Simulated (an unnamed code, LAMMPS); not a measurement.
## Structural relaxation of glassy 32SiO2-44B2O3-12CaO-12K2O (mol %) (128 atoms)

How does glassy 32SiO2-44B2O3-12CaO-12K2O (mol %) (128 atoms) relax, and what do bonds, charges and levels look like afterwards?

Main program and level: unnamed code; Kohn-Sham DFT, PBE, PAW (set soft_2), plane waves.

### Step 1. Set-up

The cell holds 128 atoms: 11 Si, 30 B, 4 Ca, 8 K and 75 O. Its edges and angles: a = 11.937 Å, b = 11.937 Å, c = 11.937 Å, α = 90.0°, β = 90.0°, γ = 90.0°. 128 atoms (11 Si, 30 B, 4 Ca, 8 K, 75 O) placed at random at 2.23 g/cm³, melted at 3000 K for 20 ps at fixed volume with the Buckingham and Coulomb pair potential of Guillot and Sator (Geochim. Cosmochim. Acta 71, 1249 (2007)) with the boron terms of Wang et al. (J. Non-Cryst. Solids 498, 294 (2018)). Quenched from 3000 K to 300 K at 20 K/ps and fixed volume, held 10 ps at zero pressure.

Before any run, some limits are plain. The quench rate of 20 K/ps far exceeds what a furnace or splat quench reaches, so expect more defects and frozen-in strain than in a real sample. The starting topology of bonds comes from the classical model. The Brillouin zone is sampled at Γ only, in a cell whose shortest periodic width is 12 Å.

### Step 2. The classical run that made the cell

A classical potential makes the cell.

This step: classical MD, Buckingham and Coulomb pair potential of Guillot and Sator (Geochim. Cosmochim. Acta 71, 1249 (2007)) with the boron terms of Wang et al. (J. Non-Cryst. Solids 498, 294 (2018)) (LAMMPS 22 Jul 2025 - Update 4).

in.lmp reads:

```
# melt-quench of Si11B30Ca4K8O75
units metal
atom_style charge
boundary p p p
region box block 0 11.9788 0 11.9788 0 11.9788
create_box 5 box
mass 1 28.0850   # Si
mass 2 10.8100   # B
mass 3 40.0780   # Ca
mass 4 39.0983   # K
mass 5 15.9990   # O
create_atoms 1 random 11 240704 NULL overlap 1.5 maxtry 2000
create_atoms 2 random 30 240711 NULL overlap 1.5 maxtry 2000
create_atoms 3 random 4 240718 NULL overlap 1.5 maxtry 2000
create_atoms 4 random 8 240725 NULL overlap 1.5 maxtry 2000
create_atoms 5 random 75 240732 NULL overlap 1.5 maxtry 2000
pair_style buck/coul/long 9.0
pair_coeff * * 0.0 1.0 0.0
pair_coeff 1 5 50306.10 0.161 46.2978   # Si-O
pair_coeff 2 5 206941.81 0.124 35.0018   # B-O
pair_coeff 3 5 155667.70 0.178 42.2597   # Ca-O
pair_coeff 4 5 2284.77 0.29 0   # K-O
pair_coeff 5 5 9022.79 0.265 85.0921   # O-O
pair_coeff 2 2 484.40 0.35 0.0   # B-B
pair_coeff 1 2 337.70 0.29 0.0   # Si-B
set type 1 charge 1.89
set type 2 charge 1.4175
set type 3 charge 0.945
set type 4 charge 0.4725
set type 5 charge -0.945
kspace_style pppm 1.0e-4
neigh_modify delay 0 every 1 check yes
thermo_style custom step time temp pe press density
thermo_modify norm yes
# [... 17 lines left out ...]
fix md all nvt temp 3000 300 0.1
run 135000 post no
unfix md
thermo 3333
fix md all npt temp 300 300 0.1 iso 0 0 1
run 10000 post no
unfix md
write_dump all custom glass.dump id type xs ys zs modify sort id
```

Command:

```
$ lmp -in in.lmp -log none -nocite
```

Numbers of over 12 decimals in the logs are rounded to 6 here.

Log:

```text
LAMMPS (22 Jul 2025 - Update 4)
Created orthogonal box = (0 0 0) to (11.9788 11.9788 11.9788)
Created 11 atoms
Created 30 atoms
Created 4 atoms
Created 8 atoms
Created 75 atoms
PPPM initialization ...
  G vector (1/distance) = 0.32669731
  grid = 10 10 10
  estimated relative force accuracy = 6.080044e-05
   Step          Time           Temp          PotEng         Press         Density
         0   0              0              2.0266678      1353599        2.2280097
       100   0.1            0             -10.35622      -7692.2156      2.2280097
       107   0.107          0             -10.368036     -3950.2367      2.2280097
Minimization stats:
  Stopping criterion = energy tolerance
  Energy initial, next-to-last, final =
      2.02666780747254  -10.3670138153348  -10.3680356511636
  Force two-norm initial, final = 519.71688 4.8991687
  Iterations, force evaluations = 107 159
   Step          Time           Temp          PotEng         Press         Density
         0   0              3000          -10.368036      26653.099      2.2280097
       500   0.5            3050.0251     -10.064982      35253.084      2.2280097
      1000   1              3027.7889     -10.108835      57176.86       2.2280097
   Step          Time           Temp          PotEng         Press         Density
      1000   1              3027.7889     -10.108835      57176.86       2.2280097
      3333   3.333          3166.4514     -10.091275      34193.255      2.2280097
      6666   6.666          3106.6689     -10.115034      76322.286      2.2280097
      9999   9.999          3085.1568     -10.103007      46711.875      2.2280097
     13332   13.332         3118.3313     -10.143541     -17032.019      2.2280097
     16665   16.665         3294.956      -10.154841      47715.064      2.2280097
[... 2 lines left out ...]
   Step          Time           Temp          PotEng         Press         Density
[... 12 lines left out ...]
   Step          Time           Temp          PotEng         Press         Density
[... 1 line left out ...]
    156651   156.651        297.83817     -10.585136     -6054.0401      2.2104904
    159984   159.984        313.23729     -10.584708     -9015.5793      2.1826125
    163317   163.317        317.24078     -10.587098     -5702.9836      2.2397798
    166000   166            283.19869     -10.581528     -4968.9541      2.2514281
```

### Step 3. Single point at the start

A single point comes first, to see the forces before anything moves.

input.yaml reads:

```yaml
crystal:
  lattice:
    - [11.93712, 0.0, 0.0]
    - [0.0, 11.93712, 0.0]
    - [0.0, 0.0, 11.93712]
  atoms:
    - { symbol: Si, position: [0.45392, 0.74331, 0.7732] }
    - { symbol: Si, position: [0.60885, 0.09213, 0.0527] }
    - { symbol: Si, position: [0.61606, 0.11215, 0.42871] }
    - { symbol: Si, position: [0.56355, 0.65568, 0.44341] }
    - { symbol: Si, position: [0.2679, 0.17634, 0.9686] }
    - { symbol: Si, position: [0.54863, 0.45015, 0.05697] }
    - { symbol: Si, position: [0.33447, 0.30375, 0.34902] }
    - { symbol: Si, position: [0.09742, 0.29801, 0.21571] }
    - { symbol: Si, position: [0.7619, 0.40345, 0.63965] }
    - { symbol: Si, position: [0.65983, 0.76527, 0.63717] }
    - { symbol: Si, position: [0.83662, 0.16795, 0.31954] }
    - { symbol: B, position: [0.09984, 0.08396, 0.08586] }
    - { symbol: B, position: [0.77949, 0.46102, 0.15066] }
    - { symbol: B, position: [0.62793, 0.35264, 0.44813] }
    - { symbol: B, position: [0.39238, 0.10094, 0.36234] }
    - { symbol: B, position: [0.4066, 0.49721, 0.73286] }
    - { symbol: B, position: [0.56788, 0.8391, 0.32112] }
    - { symbol: B, position: [0.42841, 0.24615, 0.13506] }
    - { symbol: B, position: [0.95254, 0.92404, 0.15035] }
    - { symbol: B, position: [0.76202, 0.9747, 0.54799] }
    - { symbol: B, position: [0.38419, 0.48928, 0.50569] }
    - { symbol: B, position: [0.62275, 0.44772, 0.82827] }
    - { symbol: B, position: [0.58193, 0.50236, 0.27403] }
    - { symbol: B, position: [0.71772, 0.66487, 0.83656] }
    - { symbol: B, position: [0.05653, 0.68787, 0.45262] }
    - { symbol: B, position: [0.17755, 0.498, 0.10395] }
    - { symbol: B, position: [0.90127, 0.53883, 0.52788] }
    - { symbol: B, position: [0.39951, 0.78512, 0.17262] }
    - { symbol: B, position: [0.79206, 0.23981, 0.0988] }
    - { symbol: B, position: [0.88493, 0.38329, 0.34715] }
    - { symbol: B, position: [0.27007, 0.4101, 0.90801] }
    - { symbol: B, position: [0.45666, 0.09257, 0.86199] }
    [... 90 atom lines left out ...]
    - { symbol: O, position: [0.82082, 0.27648, 0.38974] }
    - { symbol: O, position: [0.52052, 0.1613, 0.12228] }
    - { symbol: O, position: [0.00036, 0.82072, 0.16829] }
    - { symbol: O, position: [0.9996, 0.00888, 0.08779] }
    - { symbol: O, position: [0.34956, 0.07832, 0.90912] }
    - { symbol: O, position: [0.90317, 0.45807, 0.44248] }
kpoints:
  mp_grid: { grid: [1, 1, 1] }
hamiltonian:
  xc: pbe
scf:
  occupations: { method: gaussian, width: 0.025 }
output:
  forces: true
```

Command:

```
$ dft run input.yaml --threads 8 --pin off --max-ram 15872MiB --backend cpu --events-out ev --progress --plain --runs-dir out
```

Log:

```text
Engine: dft, aarch64-unknown-linux-gnu
Pseudopotentials: kind: paw
Pseudopotential: Si, paw, valence charge 4, recommended cutoff 420 eV (normal), Si.paw
Pseudopotential: B, paw, valence charge 3, recommended cutoff 420 eV (normal), B.paw
Pseudopotential: Ca, paw, valence charge 10, recommended cutoff 420 eV (normal), Ca.paw
Pseudopotential: K, paw, valence charge 9, recommended cutoff 420 eV (normal), K.paw
Pseudopotential: O, paw, valence charge 6, recommended cutoff 420 eV (normal), O.paw
[... 5 lines on functional and potentials left out ...]
Crystal: 128 atoms, lattice volume = 1700.978 Å³
Basis set: ecut = 420 eV, 33131 PW (Γ), exchange–correlation on 160×160×160 points (8 copies of the dense FFT grid, shifted against one another)
Bands: 476, of which v1, the nominal top of the filled ones, is band 348 counted from 1 (347 counted from 0)
Symmetry: 1 space group operations
Space group: P1 (ITA 1), of the structure as read, at distance tolerance 1.2e-4 Å
k-points: 1
[... 11 lines on functional and potentials left out ...]
Initial density: superposition of atomic densities (neutral atoms: chi_scale 0, normalization atom), corrected by the library's trained network
Initial wavefunctions: pseudopotential atomic-orbital guess
Functional: x = pbe(κ = 0.804, μ = 0.219515), c = pbe(β = 0.066725)
SCF iter   1: F=—  HF=-73911.896123 eV  |F-HF|=—  |Δ(HF+E_count)|=         —  Δρ=3.47e-3  dr2=3.72e-1  ethr=1.77e-3  ⟨swp⟩=7.0  Hψ=2307  notcnv=0  defer=113
preconditioner: auto → Resta (q_TF=auto, 2.351 Å⁻¹)  ε∞=3.3  [insulator: Δε(μ)=1.629 eV  Ē_g=15.543 eV  σ=0.025 eV  W_gap=1.00  n_scr=364 (ndim 8)  ℏωp=23.3 eV  f_vac=0.182  D(μ)=0.00/eV (n_scr^D=0)  ε∞_Penn≈3.3]
SCF iter   2: F=—  HF=-73911.840236 eV  |F-HF|=—  |Δ(HF+E_count)|=   5.59e-2  Δρ=1.86e-3  dr2=1.11e-1  ethr=5.35e-5  ⟨swp⟩=3.0  Hψ=810  notcnv=0  defer=123
SCF iter   3: F=—  HF=-73911.827637 eV  |F-HF|=—  |Δ(HF+E_count)|=   1.26e-2  Δρ=1.03e-3  dr2=3.49e-2  ethr=1.59e-5  ⟨swp⟩=3.0  Hψ=613  notcnv=0  defer=50
automatic band count: iteration 3 solves 403 bands in place of 476: the levels show a gap, and the empty bands left out lie too high to hold charge; the band table lists the bands solved (type scf.n_extra_bands for more)
SCF iter   4: F=—  HF=-73911.821279 eV  |F-HF|=—  |Δ(HF+E_count)|=   6.36e-3  Δρ=4.16e-4  dr2=4.05e-3  ethr=5.02e-6  ⟨swp⟩=3.0  Hψ=615  notcnv=0  defer=50
SCF iter   5: F=—  HF=-73911.821371 eV  |F-HF|=—  |Δ(HF+E_count)|=   9.25e-5  Δρ=2.77e-4  dr2=1.38e-3  ethr=5.82e-7  ⟨swp⟩=2.0  Hψ=610  notcnv=0  defer=50
SCF iter   6: F=—  HF=-73911.821356 eV  |F-HF|=—  |Δ(HF+E_count)|=   1.53e-5  Δρ=6.99e-5  dr2=1.11e-4  ethr=1.98e-7  ⟨swp⟩=2.0  Hψ=613  notcnv=0  defer=50
SCF iter   7: F=—  HF=-73911.821397 eV  |F-HF|=—  |Δ(HF+E_count)|=   4.13e-5  Δρ=3.88e-5  dr2=2.59e-5  ethr=1.60e-8  ⟨swp⟩=2.0  Hψ=697  notcnv=0  defer=50
SCF iter   8: F=—  HF=-73911.821363 eV  |F-HF|=—  |Δ(HF+E_count)|=   3.45e-5  Δρ=1.81e-5  dr2=5.29e-6  ethr=3.72e-9  ⟨swp⟩=2.0  Hψ=750  notcnv=0  defer=50
SCF iter   9: F=—  HF=-73911.821364 eV  |F-HF|=—  |Δ(HF+E_count)|=   1.19e-6  Δρ=6.18e-6  dr2=6.77e-7  ethr=7.60e-10  ⟨swp⟩=2.0  Hψ=636  notcnv=0  defer=50
SCF iter  10: F=—  HF=-73911.821364 eV  |F-HF|=—  |Δ(HF+E_count)|=   4.75e-7  Δρ=4.08e-6  dr2=2.55e-7  ethr=9.73e-11  ⟨swp⟩=3.0  Hψ=650  notcnv=0  defer=50
SCF iter  11: F=-73911.821364 eV  HF=-73911.821364 eV  |F-HF|=1.44e-8  |Δ(HF+E_count)|=   4.36e-8  Δρ=9.37e-7  dr2=1.78e-8  ethr=1.44e-11  ⟨swp⟩=4.0  Hψ=1349  notcnv=0
SCF 1 converged in 11 iterations: F = -73911.821364 eV  dr2 = 1.78e-8
  greatest PAW one-centre occupation: 0.995 electrons in one spin orbital (limit 2), on the Ca atom at site 44 (counted from 0), in its partial waves of l = 0
SCF converged after 11 iterations
Free energy (F): -73911.821364 eV
Harris-Foulkes:  -73911.821364 eV  (|F-HF|=1.44e-8)
Internal energy: -73911.821364 eV  (E = F + TS)
E sigma→0 (E₀):  -73911.821364 eV
Fermi energy:    4.579079 eV
--- Per-component energies (eV) ---
  E_band       = -4157.471259
  E_kinetic    = 18341.392189
  E_local      = -55485.989509  (includes V_loc(G=0)·N_el)
  E_nonlocal   = 4562.592620
  E_hartree    = 21235.714539
  E_xc         = -8718.579713
  E_vxc        = -10702.005379  (∫ρ·V_xc dr)
  E_paw        = -29602.180810  (= ΣΔE_a)
  E_vpaw       = -3345.078196  (= ΣTr[D̂ρ^β])
  E_aug_tail   = 0.191099  (compensation charges beyond the density's cutoff)
  E_ewald      = -24244.961778
  E_smearing   = -0.000000  (= −TS)
  E_closure    = -0.000000  (closes the sum)
  Σ components = -73911.821364   (vs F -73911.821364, Δ=0.00e0)
--- Forces (eV/Å), atoms counted from 1 ---
  atom   1  Si    -1.14222169    -1.88377573     1.17418447
  atom   2  Si    -1.97311269     1.49299814     0.42707242
  atom   3  Si     1.56827046     1.99590567    -1.62775824
  atom   4  Si     0.47803551    -0.08417450    -0.58609853
  atom   5  Si     0.54016785     1.92170111     1.11988831
  atom   6  Si    -0.57901971    -0.89977718    -1.60724473
  atom   7  Si     1.14611220    -1.67707448    -2.39081734
  atom   8  Si    -1.50996116     0.27668961    -0.12508397
  atom   9  Si     1.32661585    -0.48384546     0.23393822
  atom  10  Si     0.53874749    -0.67945930    -1.75152304
  atom  11  Si    -0.06544166    -1.72429011    -0.95257840
  atom  12  B      0.50910694    -1.69540800     3.26547420
  atom  13  B      1.34199181    -1.83981074     1.46883755
  atom  14  B     -0.23554736     1.19257098    -2.46825056
[...]
atom 127  O     -0.24737873    -0.05619668    -0.49077563
  atom 128  O      0.64859104     1.56576670     0.97604269
  max |Σ_I F_I| component: 5.08e-5 eV/Å
```

Wall time 19 s (8 threads of Arm Neoverse V1, shared host); peak memory 2.4 GiB.

Reading the cycles: dr2 is the Hartree energy of the density residual (eV), the measure of convergence; HF is the Harris–Foulkes estimate of the energy, which meets the free energy F at convergence.

The run gave:

```yaml
free_energy: -73911.8214 eV
free_energy_per_atom: -577.4361 eV/atom
scf_cycles: 11
r_m_s_force_component: 1.141 eV/Å
longest_force: 4.318 eV/Å
fermi_energy: 4.579 eV
```

The r.m.s. force component of 1.1 eV/Å sets the starting point.

Length of the force by element:

```
element  coordination  atoms  mean length of the force (eV/Å)  spread  least  most
      B           all     30                             2.45   0.895  0.969  4.32
     Ca           all      4                             1.10   0.533  0.185  1.52
      K           all      8                             1.00   0.635  0.170  2.01
      O           all     75                             1.58   0.723  0.332  3.88
     Si           all     11                             2.09   0.667  0.761  3.14
```

[end of part 1 of 3]

[Logs are printed without paths, hosts, clocks, repeated set-up lines and the standing remarks that a program may print on its own settings, such as how far it seeks lower states.]

[Hosts, paths, dates, database ids (printed as entryN), source tags and the programs' standing remarks are cut or masked in the printed files.]
